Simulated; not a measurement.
## Sensitivity of the G0W0 gap of Si3N4 (Fd-3m)

A base run on Si3N4 (Fd-3m), then changed inputs.

Method: G0W0 on PBE, plane waves, PAW.

## (1) The structure

It takes space group Fd-3m (No. 227, cubic). Conventional cell: a = 7.787 Å, b = 7.787 Å, c = 7.787 Å, α = 90.00°, β = 90.00°, γ = 90.00°. Nearest to Si lie 6 N at 1.89 Å. Nearest to Si lie 4 N at 1.79 Å. Nearest to N lie 4 Si at 1.79 to 1.89 Å. Farther neighbours and most contacts between anions are not listed.

Coordinates:

```cif
data_structure
_symmetry_space_group_name_H-M 'P 1'
_symmetry_Int_Tables_number 1
_cell_length_a 5.5065
_cell_length_b 5.5065
_cell_length_c 5.5065
_cell_angle_alpha 60.000
_cell_angle_beta 60.000
_cell_angle_gamma 60.000
_cell_volume 118.07
loop_
_atom_site_label
_atom_site_type_symbol
_atom_site_fract_x
_atom_site_fract_y
_atom_site_fract_z
_atom_site_occupancy
Si1 Si 0.12500 0.12500 0.62500 1
Si2 Si 0.12500 0.62500 0.12500 1
Si3 Si 0.62500 0.12500 0.12500 1
Si4 Si 0.12500 0.12500 0.12500 1
Si5 Si 0.75000 0.75000 0.75000 1
Si6 Si 0.50000 0.50000 0.50000 1
N7 N 0.36756 0.36756 0.36756 1
N8 N 0.35269 0.88244 0.88244 1
N9 N 0.88244 0.88244 0.35269 1
N10 N 0.88244 0.35269 0.88244 1
N11 N 0.36756 0.36756 0.89731 1
N12 N 0.36756 0.89731 0.36756 1
N13 N 0.88244 0.88244 0.88244 1
N14 N 0.89731 0.36756 0.36756 1
```

The cell and positions are those that the Materials Project relaxed with its own functionals (PBE, PBE+U or r2SCAN), kept fixed. This is not the form that Si3N4 usually takes at ambient conditions. The default PAW set here is soft_2. Its files were made with PBE.

## (2) The base run: 2×2×2 mesh, 252 empty bands, screening to 96 eV

Now the one-shot GW correction: screening in the RPA, then the self-energy of the levels asked for.

The input, input.yaml:

```yaml
crystal:
  lattice:
    - [0.0, 3.893718, 3.893718]
    - [3.893718, 0.0, 3.893718]
    - [3.893718, 3.893718, 0.0]
  atoms:
    - { symbol: Si, position: [0.125, 0.125, 0.625] }
    - { symbol: Si, position: [0.125, 0.625, 0.125] }
    - { symbol: Si, position: [0.625, 0.125, 0.125] }
    - { symbol: Si, position: [0.125, 0.125, 0.125] }
    - { symbol: Si, position: [0.75, 0.75, 0.75] }
    - { symbol: Si, position: [0.5, 0.5, 0.5] }
    - { symbol: "N", position: [0.367563, 0.367563, 0.367563] }
    - { symbol: "N", position: [0.352689, 0.882437, 0.882437] }
    - { symbol: "N", position: [0.882437, 0.882437, 0.352689] }
    - { symbol: "N", position: [0.882437, 0.352689, 0.882437] }
    - { symbol: "N", position: [0.367563, 0.367563, 0.897311] }
    - { symbol: "N", position: [0.367563, 0.897311, 0.367563] }
    - { symbol: "N", position: [0.882437, 0.882437, 0.882437] }
    - { symbol: "N", position: [0.897311, 0.367563, 0.367563] }
kpoints:
  mp_grid: { grid: [2, 2, 2] }
hamiltonian:
  xc: pbe
scf:
  occupations: { method: fixed }
gw:
  n_empty_bands: 252
  ecut_chi: 96
  qp_bands: [v4, c4]
  qp_kpoints: band_edges
  screening: { model: contour_deformation }
```

On the command line:

```console
> dft run input.yaml --threads 24 --pin off --max-ram 82944MiB --backend cuda --events-out ev --progress --plain --runs-dir out --devices 1 --max-vram 78GiB
```

Numbers of over 12 decimals in the logs are rounded to 6 here.

What it wrote:

```text
GPUs: using 1 of 1 available (devices: 1).
Engine: dft, aarch64-unknown-linux-gnu
Pseudopotentials: kind: paw
Pseudopotential: Si, paw, valence charge 4, recommended cutoff 420 eV (normal), Si.paw
Pseudopotential: N, paw, valence charge 5, recommended cutoff 420 eV (normal), N.paw
Functional definition: PBE
  parameter kappa = 0.804
  parameter beta = 0.066725
  exchange = pbe_x(kappa = kappa, mu = beta*pi^2/3)
  correlation = pbe_c(beta = beta)
device memory: the entry about to start is reckoned to put 2.5 GiB on a device that reports 172.7 GiB free (of which the cap on the GPU budget leaves the run 78.0 GiB)
GPU FFT provider: cuFFT
GPU libraries: cuBLAS 13.8.1, cuFFT 12.4.0, cuSOLVER 12.3.2
GPU matrix products: emulated (plane waves: as basis.precision tells), large ones in fixed point in workspaces of 1.00 GiB
Crystal: 14 atoms, lattice volume = 118.066 Å³
Basis set: ecut = 420 eV, 2277 PW (Γ)
Bands: 46, of which v1, the nominal top of the filled ones, is band 32 counted from 1 (31 counted from 0)
Symmetry: 48 space group operations
Space group: Fd-3m (ITA 227), of the structure as read, at distance tolerance 4.9e-5 Å
k-points: 3 of 8
Non-local potential: Si, projectors of the file, l = 0: 2, l = 1: 2, l = 2: 2
Non-local potential: N, projectors of the file, l = 0: 2, l = 1: 2, l = 2: 1
PAW form: soft (Blöchl's): semilocal exchange-correlation on the pseudo side does not see the compensation charge
PAW one-centre angular grid: Si, 110 points (default); XC on 64 Gauss nodes
PAW one-centre angular grid: N, 110 points (default); XC on 64 Gauss nodes
Initial density: superposition of atomic densities (neutral atoms: chi_scale 0, normalization atom), corrected by the library's trained network
Initial wavefunctions: pseudopotential atomic-orbital guess
GPU buffer pool allocated for 64000 grid points (all kernels)
GPU transforms: local potential and band sums: pruned to the plane-wave sphere, on 40×40×40
Functional: x = pbe(κ = 0.804, μ = 0.219515), c = pbe(β = 0.066725)
SCF iter   1: F=—  HF=-6899.116205 eV  |F-HF|=—  |Δ(HF+E_count)|=         —  Δρ=4.00e-3  dr2=4.71e-2  ethr=1.77e-3  ⟨swp⟩=5.0  Hψ=572  notcnv=0  defer=34
preconditioner: auto → Resta (q_TF=auto, 2.464 Å⁻¹)  ε∞=4.3  [insulator: Δε(μ)=3.382 eV  Ē_g=15.015 eV  n_scr=26 (ndim 8)  ℏωp=27.3 eV  f_vac=0.000  ε∞_Penn≈4.3]
SCF iter   2: F=—  HF=-6899.103931 eV  |F-HF|=—  |Δ(HF+E_count)|=   1.23e-2  Δρ=1.78e-3  dr2=8.44e-3  ethr=7.36e-5  ⟨swp⟩=2.3  Hψ=219  notcnv=0  defer=34
SCF iter   3: F=—  HF=-6899.102997 eV  |F-HF|=—  |Δ(HF+E_count)|=   9.34e-4  Δρ=4.62e-4  dr2=1.90e-4  ethr=1.32e-5  ⟨swp⟩=2.7  Hψ=196  notcnv=0  defer=34
SCF iter   4: F=—  HF=-6899.103116 eV  |F-HF|=—  |Δ(HF+E_count)|=   1.19e-4  Δρ=1.53e-4  dr2=2.47e-5  ethr=2.98e-7  ⟨swp⟩=2.0  Hψ=199  notcnv=0  defer=33
[...]
NSCF: frozen V_eff on 1 k-points
device memory: the entry about to start is reckoned to put 0.7 GiB on a device that reports 182.3 GiB free (of which the cap on the GPU budget leaves the run 78.0 GiB)
NSCF: frozen V_eff on 1 k-points
SCF converged after 6 iterations
Free energy (F): -6899.103122 eV
Harris-Foulkes:  -6899.103122 eV  (|F-HF|=3.10e-8)
Internal energy: -6899.103122 eV  (E = F + TS)
E sigma→0 (E₀):  -6899.103122 eV
Fermi energy:    10.994721 eV
--- Per-component energies (eV) ---
  E_band       = 274.600003
  E_kinetic    = 1363.596012
  E_local      = -1487.141670  (includes V_loc(G=0)·N_el)
  E_nonlocal   = 500.920469
  E_hartree    = 494.412280
  E_xc         = -831.415453
  E_vxc        = -919.192435  (∫ρ·V_xc dr)
  E_paw        = -4098.634345  (= ΣΔE_a)
  E_vpaw       = -172.411687  (= ΣTr[D̂ρ^β])
  E_aug_tail   = 0.000858  (compensation charges beyond the density's cutoff)
  E_ewald      = -2840.841273
  E_smearing   = -0.000000  (= −TS)
  E_closure    = -0.000000  (closes the sum)
  Σ components = -6899.103122   (vs F -6899.103122, Δ=0.00e0)
--- Band table (eV) ---
  k-point 0: bands = [... 28 lower, 10.8786, 10.9947, 10.9947, 10.9947, 14.3288, 14.3288, 14.3288, 15.8727, ... 10 higher]
  k-point 1: bands = [... 28 lower, 10.5592, 10.5592, 10.6988, 10.6988, 15.9120, 16.7487, 16.7487, 17.2230, ... 10 higher]
  k-point 2: bands = [... 28 lower, 9.9299, 9.9299, 10.6074, 10.6074, 17.6131, 17.6131, 17.9486, 17.9486, ... 10 higher]
--- G₀W₀: contour deformation, 6 samples at zero and on the imaginary axis and 1 off it, 8 q-points, 252 empty bands' worth ---
  eigenvalues of the whole cell's RPA ε∞ on this k-mesh (on a slab, of 1 + 4πα/V) = 6.2178, 6.2178, 6.2178; static W/v taken at q = 0 is 0.160828
  bands read: the sum over 284 bands ends inside a degenerate multiplet in 2 slots, whose members it reads at an even weight; the widest, k=0: bands 283 to 285 (counted from 1) at 2/3 each
  gw.qp_kpoints: band_edges: 3 of 3 stored k-points solved, in 1 pass; an edge of the gap read off the rows below is read off those points alone
    ik  band        ε_KS         Σx   Σc(E_QP)       V_xc       Z   E_QP_lin       E_QP  E_QP is
     0    29     10.8786   -22.3093     3.6546   -18.2014  0.7997    10.4239    10.4253  root
     0    30     10.9947   -22.6872     3.5736   -18.6910  0.8016    10.5711    10.5722  root
     0    31     10.9947   -22.6872     3.5736   -18.6910  0.8016    10.5711    10.5722  root
     0    32     10.9947   -22.6872     3.5736   -18.6910  0.8016    10.5711    10.5722  root
     0    33     14.3288    -8.3335    -4.3379   -13.3464  0.8327    15.0063    15.0038  root
     0    34     14.3288    -8.3335    -4.3379   -13.3464  0.8327    15.0063    15.0038  root
     0    35     14.3288    -8.3335    -4.3379   -13.3464  0.8327    15.0063    15.0038  root
     0    36     15.8727    -9.1522    -4.7043   -14.8314  0.8274    16.8533    16.8476  root
[...]
2    33     17.6131    -7.8905    -4.9809   -13.7642  0.8195    18.5121    18.5059  root
     2    34     17.6131    -7.8905    -4.9809   -13.7642  0.8195    18.5121    18.5059  root
     2    35     17.9486    -8.9626    -4.6851   -14.6132  0.8146    18.9216    18.9141  root
     2    36     17.9486    -8.9626    -4.6851   -14.6132  0.8146    18.9216    18.9141  root
```

Elapsed: 1.5 s, on 1 × NVIDIA GB200 (shared by 2 runs) with 24 threads of Arm Neoverse V2, shared host; peak memory 1.2 GiB; 3.3 s of CPU time.

In the SCF lines HF is the Harris–Foulkes energy and dr2 the Hartree energy of the density residual, in eV; the loop may stop once dr2 is under the threshold and the program's other checks hold. Hψ counts applications of the Hamiltonian.

Numbers from this step:

```yaml
bands_summed: 284
rpa_eps_infinity_on_this_mesh_eigenvalues: 6.218, 6.218, 6.218
plane_waves_in_the_screening_matrix: 259
q_points_in_the_mesh: 8
g0w0_gap_on_the_mesh: 4.432 eV
k_of_the_valence_top: 0, 0, 0
k_of_the_conduction_bottom: 0, 0, 0
starting_gap_on_the_mesh: 3.334 eV
z_at_the_valence_top: 0.8016
z_at_the_conduction_bottom: 0.8327
least_direct_g0w0_gap_on_the_computed_points: 4.432 eV
```

The gap on the mesh goes from 3.33 eV to 4.43 eV, a correction of +1.10 eV. Between the two edge states, bare exchange in place of the xc potential would open the gap by 9.01 eV, and correlation takes back 7.91 eV.

## (3) Variant: coarser q mesh

Changes to input.yaml since step 2:

```diff
@@ -27,4 +27,4 @@
 gw:
-  n_empty_bands: 252
-  ecut_chi: 96
+  n_empty_bands: 268
+  ecut_chi: 100
   qp_bands: [v4, c4]
@@ -32 +32,2 @@
   screening: { model: contour_deformation }
+  q_mesh: [1, 1, 1]
```

What it wrote:

```text
GPUs: using 1 of 1 available (devices: 1).
[...]
GPU FFT provider: cuFFT
GPU libraries: cuBLAS 13.8.1, cuFFT 12.4.0, cuSOLVER 12.3.2
[...]
Crystal: 14 atoms, lattice volume = 118.066 Å³
Basis set: ecut = 420 eV, 2277 PW (Γ)
Bands: 46, of which v1, the nominal top of the filled ones, is band 32 counted from 1 (31 counted from 0)
[... 1 set-up line as in the run before ...]
[...]
k-points: 3 of 8
[...]
GPU buffer pool allocated for 64000 grid points (all kernels)
[...]
SCF iter   1: F=—  HF=-6899.116205 eV  |F-HF|=—  |Δ(HF+E_count)|=         —  Δρ=4.00e-3  dr2=4.71e-2  ethr=1.77e-3  ⟨swp⟩=5.0  Hψ=572  notcnv=0  defer=34
[...]
SCF iter   6: F=-6899.103122 eV  HF=-6899.103122 eV  |F-HF|=3.10e-8  |Δ(HF+E_count)|=   5.73e-7  Δρ=8.52e-6  dr2=5.55e-8  ethr=1.56e-10  ⟨swp⟩=18.7  Hψ=859  notcnv=0
SCF 1 converged in 6 iterations: F = -6899.103122 eV  dr2 = 5.55e-8
[...]
NSCF: frozen V_eff on 3 k-points
[...]
G₀W₀ screening: q 1/1
[... further progress lines ...]
[...]
SCF converged after 6 iterations
Free energy (F): -6899.103122 eV
[...]
Internal energy: -6899.103122 eV  (E = F + TS)
E sigma→0 (E₀):  -6899.103122 eV
Fermi energy:    10.994721 eV
[...]
--- Band table (eV) ---
  k-point 0: bands = [... 28 lower, 10.8786, 10.9947, 10.9947, 10.9947, 14.3288, 14.3288, 14.3288, 15.8727, ... 10 higher]
  k-point 1: bands = [... 28 lower, 10.5592, 10.5592, 10.6988, 10.6988, 15.9120, 16.7487, 16.7487, 17.2230, ... 10 higher]
  k-point 2: bands = [... 28 lower, 9.9299, 9.9299, 10.6074, 10.6074, 17.6131, 17.6131, 17.9486, 17.9486, ... 10 higher]
[...]
0    29     10.8786   -23.6462     4.7275   -18.2014  0.7841    10.1570    10.1614  root
     0    30     10.9947   -24.0637     4.6713   -18.6910  0.7853    10.2892    10.2934  root
     0    31     10.9947   -24.0637     4.6713   -18.6910  0.7853    10.2892    10.2934  root
     0    32     10.9947   -24.0637     4.6713   -18.6910  0.7853    10.2892    10.2934  root
     0    33     14.3288    -7.2154    -5.3940   -13.3464  0.8129    15.0700    15.0658  root
     0    34     14.3288    -7.2154    -5.3940   -13.3464  0.8129    15.0700    15.0658  root
     0    35     14.3288    -7.2154    -5.3940   -13.3464  0.8129    15.0700    15.0658  root
     0    36     15.8727    -8.1780    -5.6506   -14.8314  0.8081    16.8838    16.8754  root
[...]
2    33     17.6131    -7.2892    -5.6354   -13.7642  0.8083    18.4587    18.4528  root
     2    34     17.6131    -7.2892    -5.6354   -13.7642  0.8083    18.4587    18.4528  root
     2    35     17.9486    -8.2880    -5.4209   -14.6132  0.8059    18.8596    18.8529  root
     2    36     17.9486    -8.2880    -5.4209   -14.6132  0.8059    18.8596    18.8529  root
```

Elapsed: 2 s, on 1 × NVIDIA GB200 (shared by 2 runs) with 24 threads; peak memory 1.2 GiB.

Against the base:

```tsv
setting	base	variant
empty bands	252	268
screening cutoff (eV)	96	100
q mesh	-	[1, 1, 1]
```

```tsv
quantity	variant	base
starting gap on the mesh	3.334	3.334
G0W0 gap on the mesh	4.772	4.432
least direct G0W0 gap on the computed points	4.772	4.432
Z at the valence top	0.785	0.802
Z at the conduction bottom	0.813	0.833
```

## (4) Variant: accuracy level

Changes to input.yaml since step 3:

```diff
@@ -32,2 +32,2 @@
   screening: { model: contour_deformation }
-  q_mesh: [1, 1, 1]
+accuracy: high
```

What it wrote:

```text
GPUs: using 1 of 1 available (devices: 1).
[...]
GPU FFT provider: cuFFT
GPU libraries: cuBLAS 13.8.1, cuFFT 12.4.0, cuSOLVER 12.3.2
[...]
Crystal: 14 atoms, lattice volume = 118.066 Å³
Basis set: ecut = 420 eV, 2277 PW (Γ)
Bands: 46, of which v1, the nominal top of the filled ones, is band 32 counted from 1 (31 counted from 0)
[... 1 set-up line as in the run before ...]
[...]
k-points: 3 of 8
[...]
GPU buffer pool allocated for 91125 grid points (all kernels)
[...]
SCF iter   1: F=—  HF=-6899.116081 eV  |F-HF|=—  |Δ(HF+E_count)|=         —  Δρ=4.00e-3  dr2=4.71e-2  ethr=1.77e-3  ⟨swp⟩=5.0  Hψ=572  notcnv=0  defer=34
[...]
SCF iter   6: F=-6899.103001 eV  HF=-6899.103001 eV  |F-HF|=3.11e-8  |Δ(HF+E_count)|=   5.73e-7  Δρ=8.52e-6  dr2=5.55e-8  ethr=1.56e-10  ⟨swp⟩=18.7  Hψ=859  notcnv=0
SCF 1 converged in 6 iterations: F = -6899.103001 eV  dr2 = 5.55e-8
[...]
G₀W₀ screening: q 1/3
[... further progress lines ...]
[...]
SCF converged after 6 iterations
Free energy (F): -6899.103001 eV
[...]
Internal energy: -6899.103001 eV  (E = F + TS)
E sigma→0 (E₀):  -6899.103001 eV
Fermi energy:    10.994705 eV
[...]
--- Band table (eV) ---
  k-point 0: bands = [... 28 lower, 10.8786, 10.9947, 10.9947, 10.9947, 14.3288, 14.3288, 14.3288, 15.8727, ... 10 higher]
  k-point 1: bands = [... 28 lower, 10.5592, 10.5592, 10.6987, 10.6987, 15.9120, 16.7487, 16.7487, 17.2230, ... 10 higher]
  k-point 2: bands = [... 28 lower, 9.9299, 9.9299, 10.6074, 10.6074, 17.6131, 17.6131, 17.9486, 17.9486, ... 10 higher]
[...]
0    29     10.8786   -22.3093     3.6190   -18.2014  0.7993    10.3881    10.3897  root
     0    30     10.9947   -22.6872     3.5361   -18.6910  0.8012    10.5333    10.5347  root
     0    31     10.9947   -22.6872     3.5361   -18.6910  0.8012    10.5333    10.5347  root
     0    32     10.9947   -22.6872     3.5361   -18.6910  0.8012    10.5333    10.5347  root
     0    33     14.3288    -8.3335    -4.3553   -13.3464  0.8325    14.9888    14.9865  root
     0    34     14.3288    -8.3335    -4.3553   -13.3464  0.8325    14.9888    14.9865  root
     0    35     14.3288    -8.3335    -4.3553   -13.3464  0.8325    14.9888    14.9865  root
     0    36     15.8727    -9.1522    -4.7247   -14.8314  0.8271    16.8327    16.8272  root
[...]
2    33     17.6131    -7.8905    -5.0016   -13.7642  0.8193    18.4912    18.4853  root
     2    34     17.6131    -7.8905    -5.0016   -13.7642  0.8193    18.4912    18.4853  root
     2    35     17.9486    -8.9626    -4.7111   -14.6133  0.8142    18.8951    18.8881  root
     2    36     17.9486    -8.9626    -4.7111   -14.6133  0.8142    18.8951    18.8881  root
```

Elapsed: 1.5 s, on 1 × NVIDIA GB200 (shared by 2 runs) with 24 threads; peak memory 1.2 GiB.

The G0W0 gap on the mesh is 4.452 eV.

Against the base:

```tsv
setting	base	variant
empty bands	252	268
screening cutoff (eV)	96	100
accuracy	-	high
```

```tsv
quantity	variant	base
starting gap on the mesh	3.334	3.334
G0W0 gap on the mesh	4.452	4.432
least direct G0W0 gap on the computed points	4.452	4.432
Z at the valence top	0.801	0.802
Z at the conduction bottom	0.833	0.833
```

## (5) Summary of results

```json
{"base": "4.43 eV, 1.5 s", "coarser q mesh": "4.77 eV, 2 s", "accuracy level": "4.45 eV, 1.5 s"}
```

Coarser q mesh: the gap moves by +0.34 eV; such settings are too crude to quote. The variant differs from the base in empty bands, screening cutoff and q mesh together, so the change can't be laid to one of them. Accuracy level: the gap moves by +0.02 eV. The variant differs from the base in empty bands, screening cutoff and accuracy together, so the change can't be laid to one of them. All runs here use a coarse mesh and modest cutoffs; they test settings and are not final values. The 2×2×2 mesh is coarse for this cell (its supercell is 11 Å along the shortest edge). The RPA ε∞ on it, from the PBE start, is 6.22; such meshes misread the long-range screening, most where the gap is narrow.

[Paths, hosts, dates, memory and timing lines, banners, echoed tables and standing remarks are left out of the program output.]

[Logs are printed without paths, hosts, clocks, repeated set-up lines and the standing remarks that a program may print on its own settings, such as how far it seeks lower states.]

[Runs of the session that timed out or met a known fault of the program may be left out.]

[Cells called generated may have been cut or substituted from an entry of the Crystallography Open Database or the Materials Project.]

[Hosts, paths, dates, database ids (printed as entryN), source tags and the programs' standing remarks are cut or masked in the printed files.]
